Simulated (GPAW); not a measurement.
# Second-order optical response of AlAs

Wanted: χ(2) of AlAs below and across the gap.

Method: DFT, PBE, plane-wave PAW (GPAW data sets), scalar-relativistic, independent-particle second-harmonic generation, in GPAW 26.7.0.

### 1. The structure

The structure is cubic, space group F-43m (No. 216). The conventional cell has a = 5.661 Å, b = 5.661 Å, c = 5.661 Å, α = 90.00°, β = 90.00°, γ = 90.00°. Nearest to As lie 4 Al at 2.45 Å. Al has 4 As at 2.45 Å nearest. Farther neighbours are not listed.

As a file:

```cif
data_structure
_symmetry_space_group_name_H-M 'F-43m'
_symmetry_Int_Tables_number 216
_cell_length_a 5.6608
_cell_length_b 5.6608
_cell_length_c 5.6608
_cell_angle_alpha 90.000
_cell_angle_beta 90.000
_cell_angle_gamma 90.000
_cell_volume 181.40
loop_
_atom_site_label
_atom_site_type_symbol
_atom_site_symmetry_multiplicity
_atom_site_Wyckoff_symbol
_atom_site_fract_x
_atom_site_fract_y
_atom_site_fract_z
_atom_site_occupancy
As1 As 4 c 0.25000 0.25000 0.25000 1
Al1 Al 4 a 0.00000 0.00000 0.00000 1
```

### 2. Ground state

First the ground state: is it a metal or has it a gap?

This step: DFT, PBE, plane-wave PAW (GPAW data sets), scalar-relativistic, ground state (GPAW 26.7.0).

gs.py reads:

```python
from ase import Atoms
from ase.dft.bandgap import bandgap
from gpaw import GPAW, PW, FermiDirac

atoms = Atoms(['As', 'Al'],
              cell=[[0.000000000000, 2.830400000000, 2.830400000000],
                    [2.830400000000, 0.000000000000, 2.830400000000],
                    [2.830400000000, 2.830400000000, 0.000000000000]],
              scaled_positions=[[0.750000000000, 0.750000000000, 0.750000000000],
                                [0.000000000000, 0.000000000000, 0.000000000000]],
              pbc=[True, True, True])
atoms.calc = GPAW(mode=PW(500), xc='PBE', kpts={'size': (7, 7, 7), 'gamma': True},
                  occupations=FermiDirac(0.05), maxiter=150, txt='gs.txt')
print('energy (eV)', atoms.get_potential_energy())
print('Fermi level (eV)', atoms.calc.get_fermi_level())
print('valence electrons', atoms.calc.get_number_of_electrons())
print('gap (eV)', bandgap(atoms.calc, output=None)[0])
print('direct gap (eV)', bandgap(atoms.calc, direct=True, output=None)[0])
atoms.calc.write('gs.gpw')
```

Launch:

```
$ OMP_NUM_THREADS=1 python gs.py
```

Numbers of over 12 decimals in the logs are rounded to 6 here.

Log:

```text
__  _  _
 | _ |_)|_||  |
 |__||  | ||/\| - 26.7.0

Versions:
  Python: 3.12.14
  ASE:    3.29.0
  Numpy:  2.5.5
  Scipy:  1.18.1
  Libxc:  7.0.0

Input parameters:
  mode=PW(ecut=500.0),
  kpts=MonkhorstPack(size=(7, 7, 7), gamma=True),
  maxiter=150,
  occupations=Occupations(name='fermi-dirac', width=0.05, fixmagmom=False),
  xc=XC(name='PBE')

Diagonalizing LCAO Hamiltonian
Converting LCAO to pw mode

[...]
|          6 |         8.603 |     0.000 |
|          7 |         8.603 |     0.000 |

Gap: 1.542 eV
Transition (v -> c):
  (s=0, k=0, n=3, [0.00, 0.00, 0.00]) -> (s=0, k=16, n=4, [0.43, 0.43, 0.00])
Direct/indirect transitions are different
Direct gap: 2.064 eV
Transition at: (s=0, k=0, n=3, [0.00, 0.00, 0.00])

--- standard output ---
energy (eV) -9.348281
Fermi level (eV) 5.066964
valence electrons 8.0
gap (eV) 1.541863
direct gap (eV) 2.063680
[key lines of the parts left out:]
Converged in 8 steps
Free energy:      -9.348281
dipole moment: (-6.366476, -6.366476, -6.366476)  # |e|*Ang
```

Run time: 3.8 s. Hardware: 1 thread of Arm Neoverse V2, shared host; peak memory 0.13 GiB.

This step gave:

```
energy                 : -9.348 eV
Fermi energy           : 5.067 eV
gap on the k-mesh      : 1.542 eV
direct gap on the mesh : 2.064 eV
electrons              : 8
```

There is a gap, 1.54 eV on this mesh (points off the mesh can give less).

### 3. Momentum matrix elements

First the matrix elements, on the mesh without point-group folding.

This step: DFT, PBE, plane-wave PAW (GPAW data sets), scalar-relativistic, bands at fixed density, momentum matrix elements (GPAW 26.7.0).

nlo.py reads:

```python
from ase.dft.bandgap import bandgap
from gpaw import GPAW, FermiDirac
from gpaw.nlopt.matrixel import make_nlodata

calc = GPAW('gs.gpw').fixed_density(kpts={'size': (10, 10, 10), 'gamma': False}, nbands=22, convergence={'bands': 16},
                                    occupations=FermiDirac(0.001), symmetry={'point_group': False, 'time_reversal': True}, txt='nlo.txt')
print('gap (eV)', bandgap(calc, output=None)[0])
print('direct gap (eV)', bandgap(calc, direct=True, output=None)[0])
print('top band over the Fermi level (eV)', min(calc.get_eigenvalues(kpt=k)[15] for k in range(len(calc.get_ibz_k_points()))) - calc.get_fermi_level())
calc.write('nlo.gpw', mode='all')
make_nlodata('nlo.gpw', ni=0, nf=16).write('mml.npz')
```

Launch:

```
$ OMP_NUM_THREADS=1 python nlo.py
```

Log:

```text
Diagonalizing LCAO Hamiltonian
Converting LCAO to pw mode
convergence criteria:
- Maximum integral of absolute [eigenst]ate change: 4e-08 eV^2 / valence electron
maximum number of iterations: 150

SCF iterations
|iter     |      energy | eigst |  dens |
|iter:   1||             | +2.49 |       |
|iter:   2||             | +1.06 |       |
|iter:   3||             | -1.22 |       |
|iter:   4||             | -2.89 |       |
|iter:   5||             | -4.71 |       |
|iter:   6||             | -6.10 |       |
|iter:   7||             | -7.30 |       |
[...]
Versions:
  Python: 3.12.14
  ASE:    3.29.0
  Numpy:  2.5.5
  Scipy:  1.18.1
  Libxc:  7.0.0

Input parameters:
  mode=PW(ecut=500.0),
  convergence={'bands': 16},
  gpts=array([21, 21, 21]),
  kpts=MonkhorstPack(size=(10, 10, 10), gamma=False),
  maxiter=150,
  nbands=22,
  occupations=Occupations(name='fermi-dirac', width=0.001, fixmagmom=False),
  parallel={},
  symmetry=Symmetry(point_group=False),
  xc=XC(name='PBE')

--- standard output ---
gap (eV) 1.562533
direct gap (eV) 2.343526
top band over the Fermi level (eV) 15.672314
At least 0.01 GB of memory is required on master.
Calculating momentum matrix elements for spin channel 0.
5.652189s |----------------------------------------| Time: 2.729s
```

The job ended after 2.5 min (1 thread; peak memory 0.51 GiB).

Numbers from this step:

* direct gap on the mesh: 2.344 eV

### 4. Second-harmonic generation

The second-order response, which needs sums over three bands.

This step: DFT, PBE, plane-wave PAW (GPAW data sets), scalar-relativistic, independent-particle second-harmonic generation (GPAW 26.7.0).

shg.py reads:

```python
import numpy as np
from gpaw.mpi import world
from gpaw.nlopt.basic import NLOData
from gpaw.nlopt.shg import get_shg

nlodata = NLOData.load('mml.npz', comm=world)
w = np.linspace(0.05, 6, 121)
for pol in ['xyz']:
    x = get_shg(nlodata, freqs=w, eta=0.05, pol=pol, eshift=0, gauge='lg', out_name=f'shg_{pol}.npy')
    np.savetxt(f'shg_{pol}.txt', np.c_[w, x[1].real * 1e12, x[1].imag * 1e12], fmt='%.5g', header='eV, Re and Im chi(2) in pm/V')
```

Launch:

```
$ OMP_NUM_THREADS=1 python shg.py
```

Log:

```text

--- standard output ---
Calculating SHG spectrum (in 1 cores).
Calculation in the lg gauge for element xyz.
At least 35.16 MB of memory is required.
15.199184s |----------------------------------------| Time: 7.506s
```

Run time: 8.1 s. Hardware: 1 thread; peak memory 0.1 GiB.

This step gave:

```
largest chi(2) component at low energy : 73.61 pm/V
largest chi(2) at a resonance          : 818.1 pm/V
```

The |χ(2)(−2ω;ω,ω)|, xyz by pump photon energy:

```
pump photon energy (eV)  |χ(2)(−2ω;ω,ω)|, xyz (pm/V)
                    0.2                         74.9
                    0.4                         79.1
                    0.6                         87.1
                    0.8                          101
                    1.0                          128
                    1.2                          151
                    1.4                          254
                    1.6                          310
                    1.8                          434
                    2.0                          690
                    2.2                          649
                    2.4                          596
                    2.6                          679
                    2.8                          447
                    3.0                          232
                    3.2                          227
                    3.4                          260
                    3.6                          208
                    3.8                          221
                    4.0                          294
                    4.2                          238
                    4.4                          234
                    4.6                         53.3
                    4.8                         19.8
                    5.0                         47.2
                    5.2                         28.9
                    5.4                         20.9
                    5.6                         79.2
                    5.8                         44.4
                    6.0                         22.8
```

### 5. Shift current

The shift current is the intrinsic part of the bulk photovoltaic effect.

This step: DFT, PBE, plane-wave PAW (GPAW data sets), scalar-relativistic, independent-particle shift current (GPAW 26.7.0).

shift.py reads:

```python
import numpy as np
from gpaw.mpi import world
from gpaw.nlopt.basic import NLOData
from gpaw.nlopt.shift import get_shift

nlodata = NLOData.load('mml.npz', comm=world)
w = np.linspace(0.0, 8, 121)
for pol in ['xyz']:
    x = get_shift(nlodata, freqs=w, eta=0.2, pol=pol, eshift=0, Etol=0.01, out_name=f'shift_{pol}.npy')
    np.savetxt(f'shift_{pol}.txt', np.c_[w, x[1].real * 1e6], fmt='%.5g', header='eV, sigma in uA/V^2')
```

Launch:

```
$ OMP_NUM_THREADS=1 python shift.py
```

Log:

```text

--- standard output ---
Calculating shift current (in 1 cores).
Calculation for element xyz.
At least 35.16 MB of memory is required.
0.921011s |----------------------------------------| Time: 0.388s
```

Wall time 0.98 s (1 thread); peak memory 0.1 GiB.

Read-outs, printed or worked out from the files:

- largest shift conductivity in size: 63.78 uA/V²

Shift-current conductivity, xyz against photon energy:

```
photon energy (eV)  shift-current conductivity, xyz (uA/V²)
              0.00                                        0
              0.25                                    0.111
              0.50                                    0.227
              0.75                                    0.355
              1.00                                    0.500
              1.25                                    0.677
              1.50                                    0.904
              1.75                                     1.22
              2.00                                     1.73
              2.25                                     2.81
              2.50                                     3.78
              2.75                                     5.78
              3.00                                     10.7
              3.25                                     14.8
              3.50                                     23.3
              3.75                                     34.6
              4.00                                     57.7
              4.25                                     63.3
              4.50                                     59.8
              4.75                                     46.9
              5.00                                     47.7
              5.25                                     40.1
              5.50                                     35.6
              5.75                                     29.0
              6.00                                     23.7
              6.25                                     22.1
              6.50                                     18.1
              6.75                                     12.3
              7.00                                     10.2
              7.25                                     10.5
              7.50                                     7.42
              7.75                                     7.22
              8.00                                     8.62
```

### 6. What came out

```
largest chi(2) component at low energy (second-harmonic generation, xyz) : 73.6 pm/V
largest shift conductivity in size (shift current)                       : 63.8 uA/V²
```

In words: The largest component at low energy is 73.6 pm/V; the highest resonance of the components run reaches 818 pm/V on the program's fine grid, a height that hangs on mesh and broadening. Heights and fine structure depend on the k-mesh and the broadening typed. These are independent-particle sums without local fields or excitons, and a gap that is too small makes χ(2) too large.

[Machine, clock and banner lines and Python warnings are left out of the logs.]

[Logs are printed without paths, hosts, clocks, repeated set-up lines and the standing remarks that a program may print on its own settings, such as how far it seeks lower states.]

[Hosts, paths, dates, database ids (printed as entryN), source tags and the programs' standing remarks are cut or masked in the printed files.]
